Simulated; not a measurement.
## CdO (Monteponite, Fm-3m): the cell at rest

Task: relax CdO (Monteponite, Fm-3m) tightly.

Program: an electronic-structure code. Level of theory: DFT PBE+D3(BJ), scalar-relativistic, plane waves, PAW. Results are calculated unless marked as measured.

## 1. Set-up

It takes space group Fm-3m (No. 225, cubic). Conventional cell: a = 4.699 Å, b = 4.699 Å, c = 4.699 Å, α = 90.00°, β = 90.00°, γ = 90.00°. Nearest to Cd lie 6 O at 2.35 Å. O has 6 Cd at 2.35 Å nearest. Farther neighbours and most contacts between anions are not listed.

## 2. Probe on a coarse mesh

First a cheap look: the gap decides the mesh and the occupations, the pressure tells how far the cell has to move.

File input.yaml:

```yaml
crystal:
  lattice:
    - [0.0, 2.3495, 2.3495]
    - [2.3495, 0.0, 2.3495]
    - [2.3495, 2.3495, 0.0]
  atoms:
    - { symbol: Cd, position: [0.0, 0.0, 0.0] }
    - { symbol: O, position: [0.5, 0.5, 0.5] }
kpoints:
  mp_grid: { grid: [6, 6, 6] }
hamiltonian:
  xc: pbe
  dispersion: d3bj
scf:
  occupations: { method: gaussian, width: 0.1 }
output:
  forces: true
  stress: true
  eigenvalues: true
```

The run is started by

```sh
$ dft run input.yaml --threads 4 --pin off --max-ram 7168MiB --backend cpu --events-out ev --progress --plain --runs-dir out
```

Numbers of over 12 decimals in the logs are rounded to 6 here.

The program printed:

```text
Engine: dft, aarch64-unknown-linux-gnu
Pseudopotentials: kind: paw
Pseudopotential: Cd, paw, valence charge 20, recommended cutoff 420 eV (normal), Cd.paw
Pseudopotential: O, paw, valence charge 6, recommended cutoff 420 eV (normal), O.paw
Functional definition: PBE
  parameter kappa = 0.804
  parameter beta = 0.066725
  exchange = pbe_x(kappa = kappa, mu = beta*pi^2/3)
[...]
--- Band table (eV; the first three rows and the last of 16) ---
  k-point 0: bands = [... 9 lower, 6.2974, 11.3299, 11.3299, 11.3299, 12.2857, 27.2130, 29.7342, 29.7342]
  k-point 1: bands = [... 9 lower, 6.2071, 9.8157, 11.6909, 11.6909, 14.2217, 24.7224, 27.8535, 27.8535]
  k-point 2: bands = [... 9 lower, 6.4174, 8.9741, 12.3648, 12.3648, 16.2607, 21.3749, 25.5150, 25.5150]
  k-point 15: bands = [... 9 lower, 6.8967, 9.1741, 10.0954, 10.7398, 18.0457, 21.3220, 22.2212, 24.2223]
[key lines of the parts left out:]
SCF converged after 6 iterations
Free energy (F): -8822.008612 eV
Fermi energy:    12.780326 eV
P = ⅓ Tr σ = 2.5210 GPa (25.210 kbar)
```

The job ended after 0.51 s (4 threads of Arm Neoverse N1, shared host; peak memory 0.27 GiB; 1.2 s of CPU time).

This step gave:

| Item | Value |
| --- | --- |
| pressure | 2.521 GPa |
| volume per atom | 12.97 Å³ |
| gap on the k-mesh | 0 eV |

The coarse mesh shows no gap and a pressure of 2.5 GPa.

## 3. Bringing the structure to rest

Harmonic phonons are second derivatives at a point where the forces vanish, and they are wanted at zero stress, so atoms and cell are relaxed first.

input.yaml, the sections that differ from step 2:

```yaml
kpoints:
  mp_grid: { grid: [14, 14, 14] }
output:
  forces: true
  stress: true
  eigenvalues: true
  write_density: true
  write_potential: true
  elf: true
  volumetric_format: npy
relax:
  adjacent_minimum: "off"
  f_tol: 0.005
  max_steps: 80
  cell: { stress_tol: 0.05 }
# crystal, hamiltonian, scf: as in step 2
```

The program printed:

```text
[...]
Crystal: 2 atoms, lattice volume = 25.939 Å³
Basis set: ecut = 420 eV, 531 PW (Γ), exchange–correlation on 48×48×48 points (8 copies of the dense FFT grid, shifted against one another)
Bands: 17, of which v1, the nominal top of the filled ones, is band 13 counted from 1 (12 counted from 0)
Symmetry: 48 space group operations
[...]
k-points: 104 of 2744
[...]
SCF iter   1: F=—  HF=-8822.007103 eV  |F-HF|=—  |Δ(HF+E_count)|=         —  Δρ=1.12e-3  dr2=1.82e-4  ethr=1.77e-3  ⟨swp⟩=4.7  Hψ=7644  notcnv=0
[...]
SCF iter   6: F=-8822.007513 eV  HF=-8822.007513 eV  |F-HF|=0.00e0  |Δ(HF+E_count)|=   1.70e-9  Δρ=3.75e-7  dr2=2.59e-11  ethr=3.57e-12  ⟨swp⟩=3.9  Hψ=7782  notcnv=0
SCF 1 converged in 6 iterations: F = -8822.007513 eV  dr2 = 2.59e-11
[...]
relax step   1: F+E_penalty+E_count = -8822.00751342 eV  Δ(F+E_penalty+E_count) = +0.000e0 eV  max|allowed force component| = 7.297e-30 eV/Å  Δτ_max = 0.0000 Å  P = +2.463 GPa  Ω = 25.939 Å³  (6 SCF iters, dr2 threshold 1.00e-7 eV, accepted)
Crystal: 2 atoms, lattice volume = 26.473 Å³
[...]
iter 1 solved again at ethr=2.19e-6 eV; its pass at ethr=3.10e-3 eV (dr2=5.69e-4 eV) is discarded
[...]
SCF iter   6: F=-8822.009005 eV  HF=-8822.009005 eV  |F-HF|=7.28e-12  |Δ(HF+E_count)|=  3.22e-10  Δρ=2.51e-7  dr2=7.41e-12  ethr=6.26e-12  ⟨swp⟩=4.0  Hψ=8069  notcnv=0
SCF 2 converged in 6 iterations: F = -8822.009005 eV  dr2 = 7.41e-12
relax step   2: F+E_penalty+E_count = -8822.00900543 eV  Δ(F+E_penalty+E_count) = -1.492e-3 eV  max|allowed force component| = 5.259e-30 eV/Å  Δτ_max = 0.0000 Å  P = -0.482 GPa  Ω = 26.473 Å³  energy of the carried Pulay correction = -1.719e-3 eV  (6 SCF iters, dr2 threshold 2.00e-7 eV, accepted)
Crystal: 2 atoms, lattice volume = 26.384 Å³
[...]
SCF iter   6: F=-8822.009427 eV  HF=-8822.009427 eV  |F-HF|=1.82e-12  |Δ(HF+E_count)|=  1.27e-11  Δρ=3.87e-8  dr2=1.58e-13  ethr=1.00e-12  ⟨swp⟩=3.8  Hψ=7021  notcnv=0
SCF 3 converged in 6 iterations: F = -8822.009427 eV  dr2 = 1.58e-13
relax step   3: F+E_penalty+E_count = -8822.00942715 eV  Δ(F+E_penalty+E_count) = -4.217e-4 eV  max|allowed force component| = 4.010e-30 eV/Å  Δτ_max = 0.0000 Å  P = -0.014 GPa  Ω = 26.384 Å³  energy of the carried Pulay correction = -1.436e-3 eV  (6 SCF iters, dr2 threshold 2.00e-7 eV, accepted)
[...]
relax step   4: F+E_penalty+E_count = -8822.01095212 eV  Δ(F+E_penalty+E_count) = -1.525e-3 eV  max|allowed force component| = 4.273e-30 eV/Å  Δτ_max = 0.0000 Å  P = +0.070 GPa  Ω = 26.384 Å³  stress off target by 6.99e-2 GPa  SCF on the basis re-selected at this cell (its energy is not comparable with the rows above)  (6 SCF iters)
[...]
relax step   5: F+E_penalty+E_count = -8822.01091258 eV  Δ(F+E_penalty+E_count) = +3.953e-5 eV  max|allowed force component| = 4.487e-30 eV/Å  Δτ_max = 0.0000 Å  P = +0.001 GPa  Ω = 26.397 Å³  energy of the carried Pulay correction = -4.246e-5 eV  (6 SCF iters, accepted)
[...]
SCF iter   1: F=—  HF=-8822.010912 eV  |F-HF|=—  |Δ(HF+E_count)|=         —  Δρ=7.13e-7  dr2=4.09e-11  ethr=8.11e-9  ⟨swp⟩=3.1  Hψ=12417  notcnv=0
eigensolver tolerance schedule: the retry pair's looser diagonalisation over-reported the residual by 51566.33 of it (diagonalisation noise at 0.16 of the residual, at the tolerance the schedule requests for it); recorded, not acted on — ethr = c·dr2/N_el stays at c = 1.0e-1
[...]
SCF iter   2: F=—  HF=-8822.010913 eV  |F-HF|=—  |Δ(HF+E_count)|=   3.42e-7  Δρ=4.54e-7  dr2=2.43e-11  ethr=1.00e-12  ⟨swp⟩=2.3  Hψ=3252  notcnv=0
[...]
SCF iter   7: F=-8822.010913 eV  HF=-8822.010913 eV  |F-HF|=3.64e-12  |Δ(HF+E_count)|=  3.64e-12  Δρ=5.62e-8  dr2=2.52e-13  ethr=1.00e-12  ⟨swp⟩=2.0  Hψ=5307  notcnv=0
SCF 6 converged in 7 iterations: F = -8822.010913 eV  dr2 = 2.52e-13
relax step   6: F+E_penalty+E_count = -8822.01091258 eV  Δ(F+E_penalty+E_count) = +3.638e-12 eV  max|allowed force component| = 9.992e-30 eV/Å  Δτ_max = 0.0000 Å  P = +0.002 GPa  Ω = 26.397 Å³  stress off target by 2.38e-3 GPa  SCF on the basis re-selected at this cell (its energy is not comparable with the rows above)  (7 SCF iters)
basis re-selected at this cell: Δ(F+E_penalty+E_count) = +3.638e-12 eV, ΔP = +0.001 GPa vs the last step (what re-selecting the basis moved, of the pressure what is left beyond the Pulay correction that the steps carried, after the strain that the cell walked since its last selection, with what the two solves' SCF thresholds leave and, on support functions, any second-order correction that the steps lacked; it is no  [...]
SCF converged after 7 iterations
Free energy (F): -8822.010913 eV
[...]
Internal energy: -8822.010629 eV  (E = F + TS)
E sigma→0 (E₀):  -8822.010771 eV
Entropy (-TS):   -0.000283 eV (-0.142 meV/atom)
Fermi energy:    12.460542 eV
[...]
--- Stress (GPa, compression-positive) ---
        0.002377      -0.000000      -0.000000
       -0.000000       0.002377      -0.000000
       -0.000000      -0.000000       0.002377
  P = ⅓ Tr σ = 0.0024 GPa (0.024 kbar)
--- Band table (eV; the first three rows and the last of 104) ---
  k-point 0: bands = [... 9 lower, 5.9712, 11.0543, 11.0543, 11.0543, 11.9055, 26.8555, 29.2651, 29.2651]
  k-point 1: bands = [... 9 lower, 5.9349, 10.4792, 11.1235, 11.1235, 12.5548, 26.2910, 28.6034, 28.7548]
  k-point 2: bands = [... 9 lower, 5.8814, 9.7443, 11.3128, 11.3128, 13.5181, 24.8469, 27.7329, 27.7329]
  k-point 103: bands = [... 9 lower, 6.5317, 9.2283, 9.6295, 10.5022, 18.1195, 21.0425, 21.4154, 23.1508]
--- Relaxed structure (4 steps of the walk, 4 accepted, 2 SCFs on fresh bases) ---
  F+E_penalty+E_count = -8822.01091258 eV   max|allowed force component| = 9.992e-30 eV/Å   (the final SCF, on the basis selected at the relaxed cell)
  cell:  # Å, volume = 26.3975 Å³
    - [0, 2.363256, 2.363256]
    - [2.363256, 0, 2.363256]
    - [2.363256, 2.363256, 0]
  atoms:
    - { symbol: Cd, position: [0, 0, 0] }
    - { symbol: O, position: [0.5, 0.5, 0.5] }
```

Wall time 8.1 s (4 threads); peak memory 0.35 GiB.

Relaxation path:

| step | energy less that of the first step (eV) | largest force component (eV/Å) | pressure (GPa) | volume (Å³) |
| --- | --- | --- | --- | --- |
| 1 | 0.0000 | 0.0000 | 2.46 | 25.94 |
| 2 | -0.0015 | 0.0000 | -0.48 | 26.47 |
| 3 | -0.0019 | 0.0000 | -0.01 | 26.38 |
| 4* | -0.0034 | 0.0000 | 0.07 | 26.38 |
| 5 | -0.0034 | 0.0000 | 0.00 | 26.40 |
| 6* | -0.0034 | 0.0000 | 0.00 | 26.40 |

Relaxation steps marked * repeat the geometry before them on a plane-wave basis chosen anew for their cell, so energy and pressure can jump there.

The run keeps the 48 symmetry operations that it works with, so distortions that break them were not tested.

| conventional cell, symmetrised | before | after | change |
| --- | --- | --- | --- |
| a (Å) | 4.699 | 4.727 | +0.6 % |
| b (Å) | 4.699 | 4.727 | +0.6 % |
| c (Å) | 4.699 | 4.727 | +0.6 % |
| volume (Å³/atom) | 12.97 | 13.20 | +1.8 % |

Final coordinates:

```xyz
2
Lattice="0.0000 2.3633 2.3633 2.3633 0.0000 2.3633 2.3633 2.3633 0.0000" Properties=species:S:1:pos:R:3 pbc="T T T"
Cd    0.0000    0.0000    0.0000
O     2.3633    2.3633    2.3633
```

Numbers from this step:

```
pressure        : 0.002377 GPa
volume per atom : 13.20 Å³
```

ELF in the ac plane of the conventional cell at fractional y = 0.000, with atoms of Cd and O within 0.2 Å of it. It is the smooth field of the valence electrons, not physical close to the nuclei.

Ten even steps from '0' (0.07) to '9' (0.84), each cell a mean:
```
86304987971157
54102788850134
11000233210001
32100011100023
88510345410278
79711578630498
58812589730496
89611466520389
65300133210146
11000011100001
32101466530012
65203898961146
97304975871258
```
Columns run along a (4.7 Å), rows up along c (4.7 Å), edges of the conventional cell, whose origin can differ from the input's. Atoms in or near the plane, at fractional coordinates: Cd at (0.00, 0.00), Cd at (0.50, 0.50), O at (0.50, 0.00), O at (0.00, 0.50).

Valence density in the ac plane of the conventional cell at fractional y = 0.000, with atoms of Cd and O within 0.2 Å of it. It is the smooth field of the valence electrons, not physical close to the nuclei.

Values in e/Å³, 13 rows by 14 columns, each cell a mean:
```
18  9  2  0  0  2  5  6  3  1  0  1  5 15
 5  3  1  0  0  1  1  2  1  0  0  0  1  4
 1  0  0  0  0  0  0  0  0  0  0  0  0  1
 0  0  0  0  0  0  1  1  0  0  0  0  0  0
 2  1  0  0  0  1  4  5  3  1  0  0  1  1
 5  3  1  0  1  5 14 18  9  2  0  0  2  4
 7  4  1  0  1  6 19 23 12  2  0  0  2  6
 4  2  1  0  1  3  9 11  6  1  0  0  1  3
 1  1  0  0  0  1  2  2  1  0  0  0  0  1
 0  0  0  0  0  0  0  0  0  0  0  0  0  0
 2  1  0  0  0  0  1  1  1  0  0  0  1  2
11  5  1  0  0  1  3  3  2  1  0  1  3  8
23 12  2  0  0  2  6  7  4  1  0  1  6 18
```
Columns run along a (4.7 Å), rows up along c (4.7 Å), edges of the conventional cell, whose origin can differ from the input's. Atoms in or near the plane, at fractional coordinates: Cd at (0.00, 0.00), Cd at (0.50, 0.50), O at (0.50, 0.00), O at (0.00, 0.50).

Electrostatic potential energy in the ac plane of the conventional cell at fractional y = 0.000, with atoms of Cd and O within 0.2 Å of it. With pseudopotentials it is smooth inside the atoms' cores, unlike the true potential.

Ten even steps from '_' (-30 eV) to '@' (16 eV), each cell a mean:
```
::--++%%@@**____::%%@@**==--
==++##@@@@@@**++%%@@@@%%++==
####@@@@@@@@@@@@@@@@@@@@%%##
@@@@@@@@@@%%####%%@@@@@@@@@@
++%%@@@@%%++====++##@@@@@@**
__::@@@@**==--::--++%%@@**..
__..%%@@**==::..--++%%@@==__
::++@@@@##==----==**%%@@%%--
%%@@@@@@@@##++++**%%@@@@@@@@
%%@@@@@@@@@@%%%%@@@@@@@@@@%%
++**%%@@@@@@@@%%@@@@@@@@##++
--==**%%@@%%--::++@@@@##==--
..--++%%@@==____..%%@@**==::
```
Columns run along a (4.7 Å; values clipped at the 3rd and 97th percentile), rows up along c (4.7 Å), edges of the conventional cell, whose origin can differ from the input's. Atoms in or near the plane, at fractional coordinates: Cd at (0.00, 0.00), Cd at (0.50, 0.50), O at (0.50, 0.00), O at (0.00, 0.50).

In this step the volume went from 12.97 to 13.20 Å³/atom.

## 4. Relaxing to small forces for the phonons

Phonons need a cell at rest on their own settings, so the relaxation is repeated with tight tolerances on forces and stress, using the mesh and the filling of the phonon run that follows.

input.yaml, the sections that differ from step 3:

```yaml
crystal:
  lattice:
    - [0.0, 2.3632558382, 2.3632558382]
    - [2.3632558382, 0.0, 2.3632558382]
    - [2.3632558382, 2.3632558382, 0.0]
  atoms:
    - { symbol: Cd, position: [0.0, 0.0, 0.0] }
    - { symbol: O, position: [0.5, 0.5, 0.5] }
kpoints:
  mp_grid: { grid: [16, 16, 16] }
scf:
  occupations: { method: methfessel_paxton, width: 0.15 }
relax:
  adjacent_minimum: "off"
  f_tol: 0.001
  max_steps: 60
  cell: { stress_tol: 0.01 }
# hamiltonian, output: as in step 3
```

The program printed:

```text
[...]
Crystal: 2 atoms, lattice volume = 26.397 Å³
Basis set: ecut = 420 eV, 531 PW (Γ), exchange–correlation on 48×48×48 points (8 copies of the dense FFT grid, shifted against one another)
Bands: 17, of which v1, the nominal top of the filled ones, is band 13 counted from 1 (12 counted from 0)
[... 1 set-up line as in the run before ...]
[...]
k-points: 145 of 4096
[...]
k-point 144: bands = [... 9 lower, 6.5329, 9.4433, 9.4433, 10.5185, 18.2678, 21.2019, 21.2019, 22.9900]
--- Relaxed structure (2 steps of the walk, 2 accepted, 1 SCFs on fresh bases) ---
[...]
cell:  # Å, volume = 26.3944 Å³
    - [0, 2.363163, 2.363163]
    - [2.363163, 0, 2.363163]
    - [2.363163, 2.363163, 0]
  atoms:
    - { symbol: Cd, position: [0, 0, 0] }
    - { symbol: O, position: [0.500000, 0.500000, 0.500000] }
[key lines of the parts left out:]
SCF converged after 5 iterations
Free energy (F): -8822.010055 eV
Fermi energy:    12.381753 eV
P = ⅓ Tr σ = 0.0030 GPa (0.030 kbar)
```

Elapsed: 5.1 s, on 4 threads; peak memory 0.37 GiB; 17 s of CPU time.

Little changed from the start: no atom moved by 0.005 Å and no cell edge by 0.1 %.

This step gave:

```yaml
pressure: 0.002999 GPa
```

Electrostatic potential energy in the ac plane of the conventional cell at fractional y = 0.000, with atoms of Cd and O within 0.2 Å of it. With pseudopotentials it is smooth inside the atoms' cores, unlike the true potential.

Ten even steps from '0' (-30 eV) to '9' (16 eV), each cell a mean:
```
23589500289643
44699954799854
67899999999986
99999988899999
89998655579998
14997433458972
01896421358940
02896432358950
47998544469995
99999866789999
88999999999998
55799988999865
34589721499743
13589400189642
```
Columns run along a (4.7 Å; values clipped at the 3rd and 97th percentile), rows up along c (4.7 Å), edges of the conventional cell, whose origin can differ from the input's. Atoms in or near the plane, at fractional coordinates: Cd at (0.00, 0.00), Cd at (0.50, 0.50), O at (0.50, 0.00), O at (0.00, 0.50).

ELF in the ac plane of the conventional cell at fractional y = 0.000, with atoms of Cd and O within 0.2 Å of it. It is the smooth field of the valence electrons, not physical close to the nuclei.

Values, 14 rows by 14 columns, each cell a mean:
```
0.76 0.58 0.35 0.14 0.43 0.78 0.69 0.61 0.78 0.67 0.20 0.22 0.48 0.70
0.51 0.42 0.24 0.11 0.31 0.67 0.78 0.79 0.76 0.51 0.15 0.16 0.34 0.48
0.24 0.19 0.12 0.08 0.15 0.31 0.43 0.44 0.37 0.22 0.09 0.10 0.16 0.22
0.21 0.18 0.13 0.08 0.08 0.11 0.14 0.15 0.13 0.10 0.07 0.09 0.15 0.20
0.69 0.61 0.38 0.13 0.12 0.24 0.35 0.38 0.31 0.18 0.10 0.22 0.51 0.67
0.75 0.79 0.61 0.18 0.19 0.42 0.58 0.64 0.51 0.31 0.13 0.37 0.76 0.78
0.46 0.75 0.69 0.21 0.24 0.51 0.76 0.85 0.64 0.38 0.15 0.44 0.79 0.61
0.61 0.78 0.67 0.20 0.22 0.48 0.70 0.76 0.58 0.35 0.14 0.43 0.78 0.69
0.79 0.76 0.51 0.15 0.16 0.34 0.48 0.51 0.42 0.24 0.11 0.31 0.67 0.78
0.44 0.37 0.22 0.09 0.10 0.16 0.22 0.24 0.19 0.12 0.08 0.15 0.31 0.43
0.15 0.13 0.10 0.07 0.09 0.15 0.20 0.21 0.18 0.13 0.08 0.08 0.11 0.14
0.38 0.31 0.18 0.10 0.22 0.51 0.67 0.69 0.61 0.38 0.13 0.12 0.24 0.35
0.64 0.51 0.31 0.13 0.37 0.76 0.78 0.75 0.79 0.61 0.18 0.19 0.42 0.58
0.85 0.64 0.38 0.15 0.44 0.79 0.61 0.46 0.75 0.69 0.21 0.24 0.51 0.76
```
Columns run along a (4.7 Å), rows up along c (4.7 Å), edges of the conventional cell, whose origin can differ from the input's. Atoms in or near the plane, at fractional coordinates: Cd at (0.00, 0.00), Cd at (0.50, 0.50), O at (0.50, 0.00), O at (0.00, 0.50).

Valence density in the ac plane of the conventional cell at fractional y = 0.000, with atoms of Cd and O within 0.2 Å of it. It is the smooth field of the valence electrons, not physical close to the nuclei.

Ten even steps from '0' (0 e/Å³) to '9' (24 e/Å³), each cell a mean:
```
74000012100026
21000000000002
00000000000000
00000000000000
00000001000000
10000145200001
21000279510002
21000267400001
00000022100000
00000000000000
00000000000000
10000000000000
52000011000014
95100022100027
```
Columns run along a (4.7 Å), rows up along c (4.7 Å), edges of the conventional cell, whose origin can differ from the input's. Atoms in or near the plane, at fractional coordinates: Cd at (0.00, 0.00), Cd at (0.50, 0.50), O at (0.50, 0.00), O at (0.00, 0.50).

The forces vanish by symmetry and the pressure is 0.003 GPa, within the tolerances set. The cell now holds 13.20 Å³/atom.

## 5. What came out

```yaml
space_group_after_relaxation_within_0p01_a: Fm-3m
lattice_constant_a: 4.726 Å
lattice_constant_b: 4.726 Å
lattice_constant_c: 4.726 Å
volume_per_atom: 13.2 Å³
```

The forces vanish by symmetry and the pressure is 0.003 GPa, within the tolerances set. The cell now holds 13.20 Å³/atom. The relaxation keeps the symmetry of its start, so it says nothing on stability against lower symmetry.

[Logs are printed without paths, hosts, clocks, repeated set-up lines and the standing remarks that a program may print on its own settings, such as how far it seeks lower states.]

[Hosts, paths, dates, database ids (printed as entryN), source tags and the programs' standing remarks are cut or masked in the printed files.]
